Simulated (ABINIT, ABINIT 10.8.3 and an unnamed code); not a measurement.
**CaC2 (R-3m): one GW calculation in two programs**

Wanted: a cross-check of GW on CaC2 (R-3m) between programs and kinds of potentials.

Method: PBEsol and many-body steps on it, plane waves, in ABINIT 10.8.3 and the unnamed code.

### 1. The structure

It takes space group R-3m (No. 166, trigonal). The conventional cell has a = 3.889 Å, b = 3.889 Å, c = 11.862 Å, α = 90.00°, β = 90.00°, γ = 120.00°. Nearest to Ca lie 6 C at 2.62 Å. Nearest to C lie 1 C at 1.26 Å and 3 Ca at 2.62 Å. Farther neighbours are not listed.

The cell and positions are those that the Materials Project relaxed with its own functionals (PBE, PBE+U or r2SCAN), kept fixed.

### 2. Empty states on the mesh, 4×4×4 mesh, 134 bands

This step: ABINIT 10.8.3; DFT, PBEsol, plane waves, norm-conserving pseudopotentials.

The sums over transitions need many empty states on a uniform mesh; this step solves for them.

File run.abi:

```
acell 3*1.0 Angstrom
rprim 
  1.944397984288 1.122598699617 3.953874776707
  -1.944397984288 1.122598699617 3.953874776707
  -0.000000000000 -2.245197399304 3.953874776686
ntypat 2
znucl 20 6
natom 3
typat 1 2 2
xred 
  0.000000000000 0.000000000000 0.000000000000
  0.552915000000 0.552915000000 0.552915000000
  0.447085000000 0.447085000000 0.447085000000
pp_dirpath "pseudos"
pseudos "Ca.upf, C.upf"
ecut 37
ngkpt 4 4 4
nshiftk 1
shiftk 0 0 0
kptopt 1
chksymbreak 0
irdden 1
istwfk *1
nband 134
prtvol 0
optdriver 6
gwr_task "HDIAGO"
paral_kgb 0
occopt 1
indata_prefix "in"
outdata_prefix "out"
tmpdata_prefix "tmp"
```

Launch:

```
> OMP_NUM_THREADS=1 mpirun -n 4 abinit run.abi > log
```

Log:

```text
.Version 10.8.3 of ABINIT. v10.8.2 released Aug 2026.

 Symmetries : space group R-3 m (#166); Bravais hR (rhombohedral)
[... echo of the input left out ...]
== DATASET  1 ==================================================================
-   mpi_nproc: 4, omp_nthreads: 1 (-1 if OMP is not activated)

--- !DatasetInfo
iteration_state: {dtset: 1, }
dimensions: {natom: 3, nkpt: 13, mband: 134, nsppol: 1, nspinor: 1, nspden: 1, mpw: 3777, }
cutoff_energies: {ecut:  37.0, pawecutdg:  -1.0, }
[...]
Indirect band gap semiconductor
 Fundamental gap:     2.585 (eV)
   VBM:     2.560 (eV) at k: [ 5.0000E-01,  5.0000E-01,  5.0000E-01]
   CBM:     5.145 (eV) at k: [ 5.0000E-01,  5.0000E-01,  0.0000E+00]
 Direct gap:         3.890 (eV) at k: [ 5.0000E-01,  5.0000E-01,  0.0000E+00]

== END DATASET(S) ==============================================================
================================================================================

 -outvars: echo values of variables after computation  --------
           etotal      0.0000000000E+00
            nband         134
             nkpt          13
          spgroup         166
 [... the other variables as echoed above ...]

 Calculation completed.
```

Run time: 3.8 min. Hardware: 4 MPI ranks of Arm Neoverse N1, shared host; peak memory 3.3 GiB.

Numbers from this step:

```yaml
gap: 2.585 eV
k_of_the_valence_top: 0.5, 0.5, 0.5
k_of_the_conduction_bottom: 0.5, 0.5, 0
least_direct_gap: 3.890 eV
k_points_computed: 13
lowest_point_of_the_top_converged_band_above_the_valence_top: 90.2000 eV
```

On this mesh the gap is 2.585 eV.

The density comes from a self-consistent run that is not shown.

### 3. Screening, 4×4×4 mesh, 56 bands, screening to 114.3 eV

The RPA dielectric matrix is built and inverted for each q.

This step: RPA screening on PBEsol, plane waves, norm-conserving pseudopotentials.

Changes to run.abi since step 2:

```diff
@@ -21,10 +21,11 @@
 chksymbreak 0
-irdden 1
 istwfk *1
-nband 134
-prtvol 0
-optdriver 6
-gwr_task "HDIAGO"
-paral_kgb 0
 occopt 1
+irdwfk 1
+optdriver 3
+nband 56
+ecuteps 4.2
+inclvkb 2
+awtr 1
+symchi 1
 indata_prefix "in"
```

Log:

```text
.Version 10.8.3 of ABINIT. v10.8.2 released Aug 2026.

 Symmetries : space group R-3 m (#166); Bravais hR (rhombohedral)
[... echo of the input left out ...]
== DATASET  1 ==================================================================
-   mpi_nproc: 4, omp_nthreads: 1 (-1 if OMP is not activated)

--- !DatasetInfo
iteration_state: {dtset: 1, }
dimensions: {natom: 3, nkpt: 13, mband: 56, nsppol: 1, nspinor: 1, nspden: 1, mpw: 3777, }
cutoff_energies: {ecut:  37.0, pawecutdg:  -1.0, }
electrons: {nelect:   1.80000000E+01, charge:   0.00000000E+00, occopt:   1.00000000E+00, tsmear:   1.00000000E-02, }

 SCREENING: Calculation of the susceptibility and dielectric matrices

 Based on a program developped by R.W. Godby, V. Olevano, G. Onida, and L. Reining.
 Incorporated in ABINIT by V. Olevano, G.-M. Rignanese, and M. Torrent.
.Using double precision arithmetic ; gwpc =  8

[... cell and pseudopotentials left out ...]
--------------------------------------------------------------------------------

 ==== K-mesh for the wavefunctions ====
 Number of points in the irreducible wedge :    13
[... list of points left out ...]
 Together with 12 symmetry operations and time-reversal symmetry
 yields    64 points in the full Brillouin Zone.

 ==== Q-mesh for the screening function ====
 Number of points in the irreducible wedge :    13
[... list of points left out ...]
 Together with 12 symmetry operations and time-reversal symmetry
 yields    64 points in the full Brillouin Zone.

 setmesh: FFT mesh size selected  =    32x   32x   32
          total number of points  =        32768

 vcoul_init : cutoff-mode = AUXILIARY_FUNCTION
 q-points for optical limit:   1
     1)      0.000010    0.000020    0.000030

- screening: taking advantage of time-reversal symmetry
- Maximum band index for partially occupied states nbvw = 9
- Remaining bands to be divided among processors   nbcw = 47
- Number of bands treated by each node ~11

 Number of electrons calculated from density =   18.0000; Expected =   18.0000
 average of density, n =  0.051510
 r_s =    1.6673
 omega_plasma =   21.8928 [eV]

 calculating chi0 at frequencies [eV] :
  1    0.000000E+00    0.000000E+00
  2    0.000000E+00    2.189282E+01

--------------------------------------------------------------------------------
  q-point number  1        q = ( 0.000000, 0.000000, 0.000000) [r.l.u.]
--------------------------------------------------------------------------------
[... chi0 elements left out ...]
 For q-point:  0.000010 0.000020 0.000030
  dielectric constant =   3.7958
  dielectric constant without local fields =   4.7054

  Average fulfillment of the sum rule on Im[epsilon] for q-point    1 :     57.94  [%]
[... wings left out ...]
  q-point number  2        q = ( 0.250000, 0.000000, 0.000000) [r.l.u.]
--------------------------------------------------------------------------------
[... chi0 elements left out ...]
  Average fulfillment of the sum rule on Im[epsilon] for q-point    2 :     70.65  [%]

 [... 11 further q-points ...]
```

Wall time 43 s (4 MPI ranks); peak memory 0.94 GiB; 2.9 min of CPU time.

Numbers from this step:

| Quantity | Value |
| --- | --- |
| ε∞ with local fields, on this mesh, along the program's q direction | 3.796 |
| the same without local fields | 4.705 |
| plasma frequency | 21.89 eV |
| plane waves in the screening matrix | 139 |

Local fields lower ε∞ by 19 %.

### 4. ABINIT, norm-conserving, Godby-Needs plasmon pole

The self-energy is evaluated for the states that the input lists, and the levels follow from it, in one-shot runs by the linearised quasiparticle equation.

This step: G0W0 on PBEsol, plane waves, norm-conserving pseudopotentials.

Changes to run.abi since step 3:

```diff
@@ -24,8 +24,19 @@
 irdwfk 1
-optdriver 3
+optdriver 4
 nband 56
+gwcalctyp 0
+ecutsigx 37
+symsigma 1
+nkptgw 3
+kptgw 
+  0.5000000000 0.5000000000 0.5000000000
+  0.5000000000 0.5000000000 0.0000000000
+  0.0000000000 0.0000000000 0.0000000000
+bdgw 
+  7 11
+  8 11
+  8 11
 ecuteps 4.2
-inclvkb 2
-awtr 1
-symchi 1
+irdscr 1
+ppmodel 1
 indata_prefix "in"
```

Log:

```text
.Version 10.8.3 of ABINIT. v10.8.2 released Aug 2026.

 Symmetries : space group R-3 m (#166); Bravais hR (rhombohedral)
[... echo of the input left out ...]
== DATASET  1 ==================================================================
-   mpi_nproc: 4, omp_nthreads: 1 (-1 if OMP is not activated)

--- !DatasetInfo
iteration_state: {dtset: 1, }
dimensions: {natom: 3, nkpt: 13, mband: 56, nsppol: 1, nspinor: 1, nspden: 1, mpw: 3777, }
cutoff_energies: {ecut:  37.0, pawecutdg:  -1.0, }
electrons: {nelect:   1.80000000E+01, charge:   0.00000000E+00, occopt:   1.00000000E+00, tsmear:   1.00000000E-02, }

 SIGMA: Calculation of the GW corrections

 Based on a program developped by R.W. Godby, V. Olevano, G. Onida, and L. Reining.
 Incorporated in ABINIT by V. Olevano, G.-M. Rignanese, and M. Torrent.
.Using double precision arithmetic ; gwpc =  8

[... cell and pseudopotentials left out ...]
--------------------------------------------------------------------------------

 ==== K-mesh for the wavefunctions ====
 Number of points in the irreducible wedge :    13
[... list of points left out ...]
 Together with 12 symmetry operations and time-reversal symmetry
 yields    64 points in the full Brillouin Zone.

 ==== Q-mesh for screening function ====
 Number of points in the irreducible wedge :    13
[... list of points left out ...]
 Together with 12 symmetry operations and time-reversal symmetry
 yields    64 points in the full Brillouin Zone.

 vcoul_init : cutoff-mode = AUXILIARY_FUNCTION
 q-points for optical limit:   1
     1)      0.000010    0.000020    0.000030
 setmesh: FFT mesh size selected  =    48x   48x   48
          total number of points  =       110592

 Number of electrons calculated from density =   18.0000; Expected =   18.0000
 average of density, n =  0.051510
 r_s =    1.6673
 omega_plasma =   21.8928 [eV]

 === KS Band Gaps ===
  >>>> For spin  1
   Minimum direct gap =   3.8903 [eV], located at k-point      :   0.5000  0.5000  0.0000
   Fundamental gap    =   2.5851 [eV], Top of valence bands at :   0.5000  0.5000  0.5000
                                       Bottom of conduction at :   0.5000  0.5000  0.0000
 SIGMA fundamental parameters:
 PLASMON POLE MODEL  1
 number of plane-waves for SigmaX                 3777
 number of plane-waves for SigmaC and W            139
 number of plane-waves for wavefunctions          3777
 number of bands                                    56
 number of independent spin polarizations            1
 number of spinorial components                      1
 number of k-points in IBZ                          13
 number of q-points in IBZ                          13
 number of symmetry operations                      12
 number of k-points in BZ                           64
 number of q-points in BZ                           64
 number of frequencies for dSigma/dE                 9
 frequency step for dSigma/dE [eV]                0.25
 number of omega for Sigma on real axis              0
 max omega for Sigma on real axis  [eV]           0.00
 zcut for avoiding poles [eV]                     0.10

 EPSILON^-1 parameters (SCR file):
 dimension of the eps^-1 matrix on file            139
 dimension of the eps^-1 matrix used               139
 number of plane-waves for wavefunctions          3777
 number of bands                                    56
 number of q-points in IBZ                          13
 number of frequencies                               2
 number of real frequencies                          1
 number of imag frequencies                          1

 matrix elements of self-energy operator (all in [eV])

 Perturbative Calculation

--- !SelfEnergy_ee
iteration_state: {dtset: 1, }
kpoint     : [   0.500,    0.500,    0.500, ]
spin       : 1
KS_gap     :    5.544
QP_gap     :    6.733
Delta_QP_KS:    1.189
data: !SigmaeeData |
     Band     E0 <VxcDFT>   SigX SigC(E0)      Z dSigC/dE  Sig(E)    E-E0       E
        7   1.052 -13.415 -16.390   2.117   0.784  -0.276 -14.088  -0.673   0.379
        8   1.052 -13.415 -16.390   2.117   0.784  -0.276 -14.088  -0.673   0.379
        9   2.560 -14.924 -18.845   3.216   0.777  -0.286 -15.472  -0.549   2.012
       10   8.104  -8.203  -3.942  -3.493   0.834  -0.199  -7.563   0.640   8.744
       11   8.246 -14.001  -6.893  -4.257   0.810  -0.235 -11.692   2.309  10.555

--- !SelfEnergy_ee
iteration_state: {dtset: 1, }
kpoint     : [   0.500,    0.500,    0.000, ]
spin       : 1
KS_gap     :    3.890
QP_gap     :    5.955
Delta_QP_KS:    2.065
data: !SigmaeeData |
     Band     E0 <VxcDFT>   SigX SigC(E0)      Z dSigC/dE  Sig(E)    E-E0       E
        8   1.231 -13.450 -16.535   2.115   0.785  -0.274 -14.211  -0.762   0.469
[...]
--- !SelfEnergy_ee
iteration_state: {dtset: 1, }
kpoint     : [   0.000,    0.000,    0.000, ]
spin       : 1
KS_gap     :    3.898
QP_gap     :    6.411
Delta_QP_KS:    2.513
data: !SigmaeeData |
     Band     E0 <VxcDFT>   SigX SigC(E0)      Z dSigC/dE  Sig(E)    E-E0       E
[...]
9   1.731 -13.847 -16.648   1.954   0.785  -0.273 -14.513  -0.666   1.066
       10   5.629 -12.960  -7.505  -3.172   0.809  -0.236 -11.113   1.847   7.477
       11   5.629 -12.960  -7.505  -3.172   0.809  -0.236 -11.113   1.847   7.477

== END DATASET(S) ==============================================================
================================================================================

 -outvars: echo values of variables after computation  --------
           etotal      0.0000000000E+00
            nband          56
             nkpt          13
          spgroup         166
 [... the other variables as echoed above ...]

 Calculation completed.
```

Wall time 12 s (4 MPI ranks); peak memory 0.82 GiB.

Numbers from this step:

* G0W0 gap on the points computed: 4.575 eV
* starting gap on the mesh: 2.585 eV
* k of the valence top: 0.5, 0.5, 0.5
* k of the conduction bottom: 0.5, 0.5, 0
* Z at the valence top: 0.777
* Z at the conduction bottom: 0.815
* least direct G0W0 gap on the computed points: 5.955 eV

The gap on the mesh goes from 2.59 eV to 4.57 eV, a correction of +1.99 eV.

### 5. Screening, 4×4×4 mesh, 56 bands, screening to 114.3 eV

This step: RPA screening on PBEsol, plane waves, norm-conserving pseudopotentials.

Changes to run.abi since step 4:

```diff
@@ -24,19 +24,14 @@
 irdwfk 1
-optdriver 4
+optdriver 3
 nband 56
-gwcalctyp 0
-ecutsigx 37
-symsigma 1
-nkptgw 3
-kptgw 
-  0.5000000000 0.5000000000 0.5000000000
-  0.5000000000 0.5000000000 0.0000000000
-  0.0000000000 0.0000000000 0.0000000000
-bdgw 
-  7 11
-  8 11
-  8 11
 ecuteps 4.2
-irdscr 1
-ppmodel 1
+inclvkb 2
+awtr 1
+symchi 1
+gwcalctyp 2
+nfreqre 16
+freqremax 40 eV
+nfreqim 8
+spmeth 1
+nomegasf 120
 indata_prefix "in"
```

Log:

```text
.Version 10.8.3 of ABINIT. v10.8.2 released Aug 2026.

 Symmetries : space group R-3 m (#166); Bravais hR (rhombohedral)
[... echo of the input left out ...]
== DATASET  1 ==================================================================
-   mpi_nproc: 4, omp_nthreads: 1 (-1 if OMP is not activated)

--- !DatasetInfo
iteration_state: {dtset: 1, }
dimensions: {natom: 3, nkpt: 13, mband: 56, nsppol: 1, nspinor: 1, nspden: 1, mpw: 3777, }
cutoff_energies: {ecut:  37.0, pawecutdg:  -1.0, }
electrons: {nelect:   1.80000000E+01, charge:   0.00000000E+00, occopt:   1.00000000E+00, tsmear:   1.00000000E-02, }

 SCREENING: Calculation of the susceptibility and dielectric matrices

 Based on a program developped by R.W. Godby, V. Olevano, G. Onida, and L. Reining.
 Incorporated in ABINIT by V. Olevano, G.-M. Rignanese, and M. Torrent.
.Using double precision arithmetic ; gwpc =  8

[... cell and pseudopotentials left out ...]
--------------------------------------------------------------------------------

 ==== K-mesh for the wavefunctions ====
 Number of points in the irreducible wedge :    13
[... list of points left out ...]
 Together with 12 symmetry operations and time-reversal symmetry
 yields    64 points in the full Brillouin Zone.

 ==== Q-mesh for the screening function ====
 Number of points in the irreducible wedge :    13
[... list of points left out ...]
 Together with 12 symmetry operations and time-reversal symmetry
 yields    64 points in the full Brillouin Zone.

 setmesh: FFT mesh size selected  =    32x   32x   32
          total number of points  =        32768

 vcoul_init : cutoff-mode = AUXILIARY_FUNCTION
 q-points for optical limit:   1
     1)      0.000010    0.000020    0.000030

- screening: taking advantage of time-reversal symmetry
- Maximum band index for partially occupied states nbvw = 9
- Remaining bands to be divided among processors   nbcw = 47
- Number of bands treated by each node ~11

 Number of electrons calculated from density =   18.0000; Expected =   18.0000
 average of density, n =  0.051510
 r_s =    1.6673
 omega_plasma =   21.8928 [eV]

 calculating chi0 at frequencies [eV] :
  1    0.000000E+00    0.000000E+00
  2    2.666667E+00    0.000000E+00
  3    5.333333E+00    0.000000E+00
[...]
23    0.000000E+00    5.575719E+01
 24    0.000000E+00    7.850673E+01

--------------------------------------------------------------------------------
  q-point number  1        q = ( 0.000000, 0.000000, 0.000000) [r.l.u.]
--------------------------------------------------------------------------------
[... chi0 elements left out ...]
  [... further frequencies ...]

 No. of calculated frequencies >  15, stop printing
 For q-point:  0.000010 0.000020 0.000030
  dielectric constant =   3.8091
  dielectric constant without local fields =   4.7260

  Average fulfillment of the sum rule on Im[epsilon] for q-point    1 :     57.94  [%]
[... wings left out ...]
  q-point number  2        q = ( 0.250000, 0.000000, 0.000000) [r.l.u.]
--------------------------------------------------------------------------------
[... chi0 elements left out ...]
  [... further frequencies ...]

 No. of calculated frequencies >  15, stop printing
  Average fulfillment of the sum rule on Im[epsilon] for q-point    2 :     70.65  [%]

 [... 11 further q-points ...]
```

Elapsed: 52 s, on 4 MPI ranks; peak memory 1.1 GiB; 3.5 min of CPU time.

This step gave:

- ε∞ with local fields, on this mesh, along the program's q direction: 3.809
- the same without local fields: 4.726
- plasma frequency: 21.89 eV
- plane waves in the screening matrix: 139

(Continued in part 2 of 2.)

[Paths, hosts, dates, memory and timing lines, banners, echoed tables and standing remarks are left out of the program output.]

[Logs are printed without paths, hosts, clocks, repeated set-up lines and the standing remarks that a program may print on its own settings, such as how far it seeks lower states.]

[Runs of the session that timed out or met a known fault of the program may be left out.]

[Hosts, paths, dates, database ids (printed as entryN), source tags and the programs' standing remarks are cut or masked in the printed files.]

[G0W0 gaps are taken among the corrected bands and points alone; a level outside them can change the order at an edge.]

[Where the unnamed code stands beside ABINIT at settings called matched, ABINIT's density can come from a denser mesh and the files from another edition; pairs whose starting gaps differed by over 0.03 eV were left out, so agreement reads better than it is.]
